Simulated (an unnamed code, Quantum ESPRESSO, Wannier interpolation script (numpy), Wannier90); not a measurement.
# Berry curvature and Hall response of AlFe3, part 2 of 4

Aim: the intrinsic anomalous Hall and Nernst conductivities of AlFe3, and how far they are converged.

Quantum ESPRESSO and Wannier90; PBE, plane waves, spinors with spin–orbit coupling; Wannier interpolation.

So far. Step 2 (The state with spin–orbit coupling): The run ends ferromagnetic, in the typed pattern.

## (7) Check of the interpolation

Level of this step: PBE plane-wave DFT on spinors with spin-orbit coupling, PseudoDojo norm-conserving fully relativistic potentials; Wannier interpolation (Wannier90).

Before any sum the model is held against the path.

The input, w.win:

```
(the same file with)
geninterp = true
```

The run is started by

```sh
$ OMP_NUM_THREADS=1 postw90.x w > geninterp.out
```

The program printed:

```text
[excerpt: banners, tables of k-points and intermediate centres left out]
                                    SYSTEM
                                    ------
                              Lattice Vectors (Ang)
                    a_1     0.000000   2.887142   2.887142
                    a_2     2.887142   0.000000   2.887142
                    a_3     2.887142   2.887142   0.000000
                   Unit Cell Volume:      48.13207  (Ang^3)
                        Reciprocal-Space Vectors (Ang^-1)
                    b_1    -1.088132   1.088132   1.088132
                    b_2     1.088132  -1.088132   1.088132
                    b_3     1.088132   1.088132  -1.088132
 *----------------------------------------------------------------------------*
 |   Site       Fractional Coordinate          Cartesian Coordinate (Ang)     |
 +----------------------------------------------------------------------------+
 | al   1   0.00000   0.00000   0.00000   |    0.00000   0.00000   0.00000    |
 | fe   1   0.50000   0.50000   0.50000   |    2.88714   2.88714   2.88714    |
 | fe   2   0.25000   0.25000   0.25000   |    1.44357   1.44357   1.44357    |
 | fe   3   0.75000   0.75000   0.75000   |    4.33071   4.33071   4.33071    |
 *----------------------------------------------------------------------------*
 *-------------------------------- POSTW90 -----------------------------------*
 |  Number of Wannier Functions               :                62             |
 |  Number of electrons per state             :                 1             |
 |  Scissor shift applied to conduction bands :             0.000             |
 |  Number of valence bands                   :       not defined             |
 |  Fermi energy (eV)                         :             0.000             |
[... cut ...]
 |  Global interpolation k-points defined     :                 F             |
 *----------------------------------------------------------------------------*
 *----------------------------------------------------------------------------*
 *------------------------Generic Band Interpolation--------------------------*
 |  Compute Properties at given k-points      :                 T             |
 |  Calculate band gradients                  :                 F             |
 |  Write data into a single file             :                 T             |
 *----------------------------------------------------------------------------*
 *---------------------------------- K-MESH ----------------------------------*
 +----------------------------------------------------------------------------+
 |                    Distance to Nearest-Neighbour Shells                    |
 |                    ------------------------------------                    |
 |          Shell             Distance (Ang^-1)          Multiplicity         |
 |          -----             -----------------          ------------         |
 +----------------------------------------------------------------------------+
 | The b-vectors are chosen automatically                                     |
 | The following shells are used:                       1                     |
 +----------------------------------------------------------------------------+
 |                        Shell   # Nearest-Neighbours                        |
 |                        -----   --------------------                        |
 |                          1               8                                 |
 +----------------------------------------------------------------------------+
 | Completeness relation is fully satisfied [Eq. (B1), PRB 56, 12847 (1997)]  |
 +----------------------------------------------------------------------------+
 |                  b_k Vectors (Ang^-1) and Weights (Ang^2)                  |
 |                  ----------------------------------------                  |
 |            No.         b_k(x)      b_k(y)      b_k(z)        w_b           |
 |            ---        --------------------------------     --------        |
 +----------------------------------------------------------------------------+
 |                           b_k Directions (Ang^-1)                          |
 |                           -----------------------                          |
 |            No.           x           y           z                         |
 |            ---        --------------------------------                     |
 +----------------------------------------------------------------------------+
 Reading restart information from file w.chk :
 written on   at 19:58:02 ... done
 *---------------------------------------------------------------------------*
 |                      Generic Band Interpolation routines                  |
 *---------------------------------------------------------------------------*
 |                                All done.                                  |
 *---------------------------------------------------------------------------*
 *===========================================================================*
 *===========================================================================*
 All done: postw90 exiting
```

Wannier model against the run's bands. The electronic bands at the labelled points (eV, zero at the Fermi level; # counts the bands kept):

```
  point    #24    #25    #26    #27    #28    #29   #30   #31
      Γ  -0.88   0.94   0.96   0.99   1.66   1.66  1.78  1.78
halfway  -0.85   0.28   0.31   0.68   1.30   1.59  1.64  1.83
      X  -0.91  -0.72  -0.72  -0.22   0.00   0.02  0.45  0.93
halfway  -0.72  -0.67  -0.28  -0.22  -0.14  -0.05  0.71  0.74
      U  -0.66  -0.57  -0.46  -0.16  -0.06   0.37  0.60  1.15
halfway  -0.53  -0.41  -0.37  -0.32   0.29   0.30  0.33  1.28
      K  -0.66  -0.58  -0.46  -0.16  -0.06   0.36  0.59  1.15
halfway  -0.71   0.09   0.36   0.48   1.52   1.53  1.59  1.61
      Γ  -0.88   0.94   0.96   0.99   1.66   1.66  1.78  1.78
halfway  -0.82   0.41   0.48   0.48   1.41   1.59  1.62  1.72
      L  -0.91  -0.48  -0.25  -0.09  -0.05   1.39  1.40  1.68
```

The same for DFT:

```
point    #24    #25    #26    #27    #28   #29   #30   #31
    Γ  -0.88   0.94   0.96   0.99   1.66  1.66  1.78  1.78
    X  -0.91  -0.72  -0.72  -0.22   0.00  0.02  0.45  0.93
    U  -0.67  -0.57  -0.45  -0.16  -0.06  0.36  0.68  1.15
    K  -0.67  -0.57  -0.45  -0.16  -0.06  0.36  0.68  1.15
    Γ  -0.88   0.94   0.96   0.99   1.66  1.66  1.78  1.78
    L  -0.91  -0.48  -0.25  -0.09  -0.05  1.39  1.40  1.68
```

Read from the output:

- miss along the path near the Fermi energy, r.m.s.: 0.0102 eV
- miss along the path near the Fermi energy, largest: 0.0869 eV

## (8) Hall conductivity by postw90

postw90 sums the same curvature point by point at zero temperature, here on a coarse mesh as a check of size and sign.

The input, w.win:

```
(the same file with)
berry = true
berry_task = ahc
berry_kmesh = 20 20 20
berry_curv_adpt_kmesh = 5
berry_curv_adpt_kmesh_thresh = 200
fermi_energy_min = 14.8445
fermi_energy_max = 16.8445
fermi_energy_step = 0.1
```

The run is started by

```sh
$ OMP_NUM_THREADS=1 mpirun -n 8 postw90.x w > ahc.out
```

The program printed:

```text
[excerpt: banners, tables of k-points and intermediate centres left out]
                                    SYSTEM
                                    ------
                              Lattice Vectors (Ang)
                    a_1     0.000000   2.887142   2.887142
                    a_2     2.887142   0.000000   2.887142
                    a_3     2.887142   2.887142   0.000000
                   Unit Cell Volume:      48.13207  (Ang^3)
                        Reciprocal-Space Vectors (Ang^-1)
                    b_1    -1.088132   1.088132   1.088132
                    b_2     1.088132  -1.088132   1.088132
                    b_3     1.088132   1.088132  -1.088132
 *----------------------------------------------------------------------------*
 |   Site       Fractional Coordinate          Cartesian Coordinate (Ang)     |
 +----------------------------------------------------------------------------+
 | al   1   0.00000   0.00000   0.00000   |    0.00000   0.00000   0.00000    |
 | fe   1   0.50000   0.50000   0.50000   |    2.88714   2.88714   2.88714    |
 | fe   2   0.25000   0.25000   0.25000   |    1.44357   1.44357   1.44357    |
 | fe   3   0.75000   0.75000   0.75000   |    4.33071   4.33071   4.33071    |
 *----------------------------------------------------------------------------*
 *-------------------------------- POSTW90 -----------------------------------*
 |  Number of Wannier Functions               :                62             |
 |  Number of electrons per state             :                 1             |
 |  Scissor shift applied to conduction bands :             0.000             |
 |  Number of valence bands                   :       not defined             |
 |  Fermi energy     :      21 steps from   14.845 to   16.845 eV             |
[... cut ...]
 ==========  -533.1571  -526.7462  -478.6190
 Fermi energy (ev):   15.8445
  Points triggering refinement:   38( 0.47%)
 AHC (S/cm)       x          y          z
 ==========  -274.4313  -252.6685  -269.8508
 Fermi energy (ev):   15.9445
  Points triggering refinement:    6( 0.07%)
 AHC (S/cm)       x          y          z
 ==========   -83.2435   -80.7800   -85.4499
 Fermi energy (ev):   16.0445
  Points triggering refinement:    4( 0.05%)
 AHC (S/cm)       x          y          z
 ==========   -43.5913   -37.9335   -64.7535
 Fermi energy (ev):   16.1445
  Points triggering refinement:   24( 0.30%)
 AHC (S/cm)       x          y          z
 ==========  -107.8165  -124.9378  -131.9267
 Fermi energy (ev):   16.2445
  Points triggering refinement:    0( 0.00%)
 AHC (S/cm)       x          y          z
 ==========   -61.7651   -65.8118   -62.6087
 Fermi energy (ev):   16.3445
  Points triggering refinement:   28( 0.35%)
 AHC (S/cm)       x          y          z
 ==========   -34.2835   -40.3359    -8.6379
 Fermi energy (ev):   16.4445
  Points triggering refinement:    0( 0.00%)
 AHC (S/cm)       x          y          z
 ==========   -23.7131   -22.8768   -28.3386
 Fermi energy (ev):   16.5445
  Points triggering refinement:   28( 0.35%)
 AHC (S/cm)       x          y          z
 ==========   -69.9297   -45.0961   -73.7580
 Fermi energy (ev):   16.6445
  Points triggering refinement:    0( 0.00%)
 AHC (S/cm)       x          y          z
 ==========   -33.3651   -13.9520   -21.8474
 Fermi energy (ev):   16.7445
  Points triggering refinement:    0( 0.00%)
 AHC (S/cm)       x          y          z
 ==========   -17.5994   -22.5689   -22.0553
 Fermi energy (ev):   16.8445
  Points triggering refinement:    0( 0.00%)
 AHC (S/cm)       x          y          z
 ==========   -54.9096   -54.8628   -50.7512
 *===========================================================================*
 *===========================================================================*
 All done: postw90 exiting
```

T = 0 K, mesh [20, 20, 20]. Table of anomalous Hall conductivity by shift of the Fermi energy, zero at the Fermi energy typed for the model:

```
shift of the Fermi energy (eV)  yz (S/cm)  zx (S/cm)  xy (S/cm)
                        -1.000       55.4       42.6        -25
                        -0.900        -29      -19.8      -17.4
                        -0.800       -297       -324       -307
                        -0.700       -458       -452       -488
                        -0.600       -608       -616       -608
                        -0.500       -414       -424       -396
                        -0.400       -469       -466       -467
                        -0.300       -165       -170       -150
                        -0.200       -307       -300       -318
                        -0.100       -533       -527       -479
                         0.000       -274       -253       -270
                         0.100      -83.2      -80.8      -85.4
                         0.200      -43.6      -37.9      -64.8
                         0.300       -108       -125       -132
                         0.400      -61.8      -65.8      -62.6
                         0.500      -34.3      -40.3       -8.6
                         0.600      -23.7      -22.9      -28.3
                         0.700      -69.9      -45.1      -73.8
                         0.800      -33.4        -14      -21.8
                         0.900      -17.6      -22.6      -22.1
                         1.000      -54.9      -54.9      -50.8
```

The scan is centred on the Fermi energy typed for the model. At zero temperature and on this coarse mesh it is a rough check: at zero shift it gives (-274, -253, -270) S/cm, and the dense sum at 300 K, made further on, gives (-314, -314, -314) at a Fermi energy moved by -29 meV.

(Part 2 of 4 ends here.)

[Logs and program files are shortened in this print: banners, set-up blocks, solver, clock and traceback lines can be left out without a mark of their own.]

[Logs are printed without paths, hosts, clocks, repeated set-up lines and the standing remarks that a program may print on its own settings, such as how far it seeks lower states.]

[Hosts, paths, dates, database ids (printed as entryN), source tags and the programs' standing remarks are cut or masked in the printed files.]

[Where a cell is said to come from a database of computed structures, the database is the Materials Project.]

[Lattice constants of own cells that a recipe calls measured were typed without a cited source.]

[This study's Quantum ESPRESSO runs used version 7.5.]
